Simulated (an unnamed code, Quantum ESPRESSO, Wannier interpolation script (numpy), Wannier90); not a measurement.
# FeNi: Hall conductivities by two programs, part 2 of 2

Aim: run one cell of FeNi through two programs and see how far the Hall conductivities agree.

unnamed code, and Quantum ESPRESSO with Wannier90; PBE, plane waves, spinors with spin–orbit coupling; Wannier interpolation.

So far. Step 4 (Interpolation on dense meshes): On the meshes from coarse to fine the spin Hall component z:xy at 300 K reads 122, 115 and 116 (hbar/e) S/cm. The last step changes it by under 1 %, so at the Fermi energy the sum has settled for this model. Step 5 (Self-consistent run, Quantum ESPRESSO): The run ends ferromagnetic, in the typed pattern.

### 8. Wannier90

Level of this step: PBE plane-wave DFT on spinors with spin-orbit coupling, PseudoDojo norm-conserving fully relativistic potentials; Wannier functions (Wannier90).

Wannier90 first disentangles the subspace, then fixes the gauge.

The input, w.win:

```
num_wann = 36
num_bands = 74
exclude_bands = 1-16
dis_win_max = 69.99
dis_froz_max = 21.01
dis_num_iter = 200
dis_conv_tol = 1e-7
dis_mix_ratio = 0.8
num_iter = 200
conv_tol = 1e-6
conv_window = 4
num_print_cycles = 50
guiding_centres = true
spinors = true
spn_formatted = true
write_u_matrices = true
begin projections
f=0.000000,0.000000,0.000000:s;p;d
f=0.500000,0.500000,0.500000:s;p;d
end projections
begin unit_cell_cart
ang
 2.53300000 0.00000000 0.00000000
 0.00000000 2.53300000 0.00000000
 0.00000000 0.00000000 3.58200000
end unit_cell_cart
begin atoms_frac
Fe 0.00000000 0.00000000 0.00000000
Ni 0.50000000 0.50000000 0.50000000
end atoms_frac
mp_grid = 5 5 4
begin kpoints
 0.0000000000 0.0000000000 0.0000000000
 0.0000000000 0.0000000000 0.2500000000
 0.0000000000 0.0000000000 0.5000000000
 ... (the rest of the uniform mesh)
end kpoints
```

Command:

```
OMP_NUM_THREADS=1 mpirun -n 4 wannier90.x w > wannier90.out
```

The log of the run:

```text
[excerpt: banners, tables of k-points and intermediate centres left out]
                                    SYSTEM
                                    ------
                              Lattice Vectors (Ang)
                    a_1     2.533000   0.000000   0.000000
                    a_2     0.000000   2.533000   0.000000
                    a_3     0.000000   0.000000   3.582000
                   Unit Cell Volume:      22.98243  (Ang^3)
                        Reciprocal-Space Vectors (Ang^-1)
                    b_1     2.480531   0.000000   0.000000
[...]
 All done: wannier90 exiting
```

Read from the output:

* gauge-invariant spread: 18.64 Å²
* diagonal spread: 0.006122 Å²
* off-diagonal spread: 5.497 Å²
* total spread: 24.14 Å²

Interpolated by postw90 (geninterp) along a path through the zone, the model misses the run's bands near the Fermi energy by 19 meV r.m.s. (174 meV at most).

### 9. Interpolation on dense meshes

The same sums are made on Wannier90's model.

A script takes Wannier90's subspace and gauge as they are, with no iterations of its own, and reads the exact spin matrices. Pairs of states closer than 0.02 eV are damped in the spin and orbital sums (the key broadening serves the optics alone). Meshes are rounded to multiples of the Wannier mesh, and the results are averaged over the point group, which imposes its zeros and equalities. Vectors are given as (σ_yz, σ_zx, σ_xy). The axis is that of the majority spin, which the programs print as a positive magnetization (up less down electrons); the magnetic moment of electrons points against their spin, so papers that count along it give the other sign.

The input, berry.in:

```
seed = w
model = wannier90
reduce_mesh = true
fermi_energy = 18.00524
temperature = 300
threads = 4
electrons = 18
moments = 0.000 0.000 2.785  0.000 0.000 0.711
meshes = 30 30 24  65 65 52  95 95 76
outer_window = 9.05 69.99
frozen_window = 9.05 21.01
broadening = 0.05
plane = -0.5 -0.0 -0.5  1 0 0  0 0 1
plane_points = 61
node_window = 0.2
node_mesh = 14
```

Command:

```
python berry.py berry.in
```

The log of the run:

```text
Wannier interpolation of Berry-phase quantities

 bands 74, functions 36, k-points 100 (5 5 4), neighbours 6
 states in the outer window: 64 to 73; frozen: 20 to 24
 subspace: Omega_I = 18.6380 A^2 [...]; least singular value of the projections 2.64e-01; [...]; share on the trial orbitals 0.9797
 total spread 24.1410 A^2
   n      centre (A)                     spread (A^2)
   1   -0.3545   -0.4506    0.0295     0.7856
   2   -0.4146    0.4470    0.0374     0.8017
   3    0.4009    0.3698   -0.0387     0.7690
   4   -0.1054   -0.1805   -0.5636     0.7864
   5   -0.3894    0.4155    0.1902     0.8418
   6   -0.0519   -0.5535    0.1086     0.7924
[...]
sums are averaged over 16 operations of the point group (8 with time reversal)
 Fermi level of the model for 18 electrons at 300 K: 18.0636 eV (+58 meV from the typed one)
 model ready after 10 s

 anomalous Hall conductivity at the Fermi level (S/cm)
   mesh            T = 0: yz          zx          xy    |  T: yz          zx          xy       seconds   points summed
   30   30   24          0.0         0.0        -0.6  |         0.0         0.0      -118.1      13.6     21600
   65   65   52          0.0         0.0      -161.7  |         0.0         0.0      -147.5      12.7     19600
   95   95   76          0.0         0.0      -175.9  |         0.0         0.0      -170.5      33.9     55000
 mesh 30 30 24: spin Hall z:xy x:yz y:zx     126.8     234.0     197.2; orbital    1254.8    1800.3    1534.2; Nernst   0.000   0.000  -0.650
 mesh 65 65 52: spin Hall z:xy x:yz y:zx     108.7     283.1     177.9; orbital    1240.7    1834.4    1525.4; Nernst   0.000   0.000   0.009
 mesh 95 95 76: spin Hall z:xy x:yz y:zx     109.2     260.7     181.3; orbital    1241.8    1821.7    1525.8; Nernst   0.000   0.000  -0.132
 largest part removed by the averaging on the shifted mesh 30 30 24 (noise of model and mesh): ahc 12, shc 70, ohc 55

 at the Fermi level, T = 300 K: states below 18.000, density of states 1.337 /eV a cell
 anomalous Nernst conductivity yz zx xy (A/(m K)):     0.000     0.000    -0.132
 plasma energies xx yy zz (eV):    6.532    6.532    6.180
 spin moment of the model (muB):    0.000    0.000    3.364
 orbital moment about the atoms (muB):   0.0000   0.0000   0.1083
 spin Hall conductivity ((hbar/e) S/cm); rows current, columns field
   x         0.0        0.0        0.0
             0.0        0.0      260.7
             0.0     -181.3        0.0
   y         0.0        0.0     -260.7
             0.0        0.0        0.0
           181.3        0.0        0.0
   z         0.0      109.2        0.0
          -109.2        0.0        0.0
             0.0        0.0        0.0
 orbital (atom-centred) Hall conductivity ((hbar/e) S/cm); rows current, columns field
   x         0.0        0.0        0.0
             0.0        0.0     1821.7
             0.0    -1525.8        0.0
   y         0.0        0.0    -1821.7
             0.0        0.0        0.0
          1525.8        0.0        0.0
   z         0.0     1241.8        0.0
         -1241.8        0.0        0.0
             0.0        0.0        0.0
[...]
curvature map on 61 x 61 points: largest |Omega| x y z (A^2)        4.3      514.3      239.2

 touching points of neighbouring bands within 0.2 eV: 7 found (5 s; the search isn't exhaustive)
    k (fractional)              lower band  E-EF (eV)  Chern number
  -0.4931  -0.4940   0.2317       15      -0.164 line or unresolved
   0.1371  -0.4339  -0.0012       17      -0.070 line or unresolved
   0.4501  -0.1668   0.0007       17       0.158 line or unresolved
   0.2058   0.2054  -0.1523       18      -0.111 line or unresolved
   0.2311   0.2303   0.1006       18       0.053 line or unresolved
   0.2115  -0.2108  -0.1414       18      -0.069 line or unresolved
   0.1956  -0.1972   0.1716       18      -0.163 line or unresolved

 done after 79 s
```

Wall time 80 s (4 threads); peak memory 0.46 GiB; 4.6 min of CPU time.

Counting electrons on the dense mesh moves the Fermi energy by +58 meV from the typed one; the mesh and smearing of the self-consistent run and the miss of the model all enter. All sums of the script use the moved value.

The model follows the run's bands within 1.5 eV of the Fermi energy to 19 meV r.m.s. and 174 meV at worst, inside the 50 and 400 meV that were set as limits.

On the meshes from coarse to fine the Hall conductivity along the spin axis at 300 K reads -118, -147 and -171 S/cm. The last step changes it by about 14 %, so the sum is not converged.

On the meshes from coarse to fine the spin Hall component z:xy at 300 K reads 127, 109 and 109 (hbar/e) S/cm. The last step changes it by under 1 %.

### 10. Side by side

Potentials: norm-conserving in the unnamed code, norm-conserving in Quantum ESPRESSO (the same PseudoDojo files). Cutoffs 1070 and 1129.3 eV, self-consistent meshes 8×8×6 and 8×8×6, smearing 0.05 and 0.05 eV.

| quantity | unnamed code | Quantum ESPRESSO |
| --- | --- | --- |
| Hall conductivity along the spin axis (S/cm) | -147 | -171 |
| spin Hall conductivity ((hbar/e) S/cm) | 116 | 109 |
| miss along the path near the Fermi energy, r.m.s. (eV) | 0.01426 | 0.0188 |

The runs together. The anomalous Hall conductivity by shift of the Fermi energy, zero at the neutral filling:

| shift of the Fermi energy (eV) | unnamed code (S/cm) | Quantum ESPRESSO (S/cm) |
| --- | --- | --- |
| -1.50 | -22 | -55.8 |
| -1.35 | 599 | 627 |
| -1.20 | -381 | -360 |
| -1.05 | -3094 | -3109 |
| -0.95 | -2737 | -2716 |
| -0.80 | -1702 | -1694 |
| -0.65 | -757 | -748 |
| -0.50 | -762 | -856 |
| -0.35 | -489 | -574 |
| -0.20 | -274 | -260 |
| -0.05 | -168 | -180 |
| 0.00 | -147 | -170 |
| 0.05 | -134 | -162 |
| 0.20 | -78.8 | -92.5 |
| 0.35 | -14.8 | -45 |
| 0.50 | 253 | 183 |
| 0.65 | 415 | 413 |
| 0.80 | 426 | 445 |
| 0.95 | 2.6 | 8.5 |
| 1.05 | -85.1 | -27.8 |
| 1.20 | 483 | 500 |
| 1.35 | -198 | -211 |
| 1.50 | -3.6 | 16.4 |

### 11. Summary of results

```yaml
hall_conductivity_along_the_spin_axis_dft: -147 S/cm
hall_conductivity_along_the_spin_axis_quantum_espresso: -171 S/cm
spin_hall_conductivity_dft: 116 (hbar/e) S/cm
spin_hall_conductivity_quantum_espresso: 109 (hbar/e) S/cm
```

**Reading.** The Hall conductivities, -147 and -171, differ by 14 % of the larger, about the size of the last mesh step (23). The spin Hall conductivities, 116 and 109, differ by 6.0 % of the larger. In doubt for the unnamed code: the spin Hall value (on the coarsest mesh the averaging over the point group removed a part that isn't small against it). A shift of the Fermi energy by ±0.1 eV moves the largest component of the unnamed-code model between -202 and -114 S/cm, so doping, disorder or another functional can change it much. Leaving out the off-diagonal position elements (the tight-binding limit) moves the Hall vector by 4.0 %. The Nernst value follows the slope of the Hall curve: the Mott formula on that slope gives -0.25 A/(m K) against -0.23 from the full integral. In doubt for Quantum ESPRESSO: the Hall value (not converged in the mesh) and the spin Hall value (on the coarsest mesh the averaging over the point group removed a part that isn't small against it). Over the scan the two curves (xy) lie furthest apart at a shift of -0.40 eV (-653 against -796), which is 4.6 % of the larger curve's peak. Both models are summed by one script on like meshes, so this tests the states and the Wannier functions, not the sum. The spin operators differ too: projected for the unnamed code, exact for Quantum ESPRESSO. postw90, at 0 K, on coarse meshes and at the typed Fermi energy (-58 meV from the one used above), gives a Hall vector of (-10, -16, -146) S/cm on 25×25×20 and a spin Hall component z:xy of 69.5 on 25×25×20; sums at 0 K on such meshes scatter, so these are rough checks. The self-consistent runs give net moments of 3.40 and 3.40 μB a cell. In the results only the spin Hall component with the spin along the moments is given; where spin–orbit splittings are small, it also hangs on the damping of close pairs (0.02 eV here). Only the intrinsic part is computed; wherever there are carriers, scattering adds side-jump and skew parts of either sign. The typed magnetic state was kept; it was not shown to be the lowest, and a real sample may order otherwise.

[Logs and program files are shortened in this print: banners, set-up blocks, solver, clock and traceback lines can be left out without a mark of their own.]

[Logs are printed without paths, hosts, clocks, repeated set-up lines and the standing remarks that a program may print on its own settings, such as how far it seeks lower states.]

[Hosts, paths, dates, database ids (printed as entryN), source tags and the programs' standing remarks are cut or masked in the printed files.]

[Where a cell is said to come from a database of computed structures, the database is the Materials Project.]

[Lattice constants of own cells that a recipe calls measured were typed without a cited source.]

[This study's Quantum ESPRESSO runs used version 7.5.]
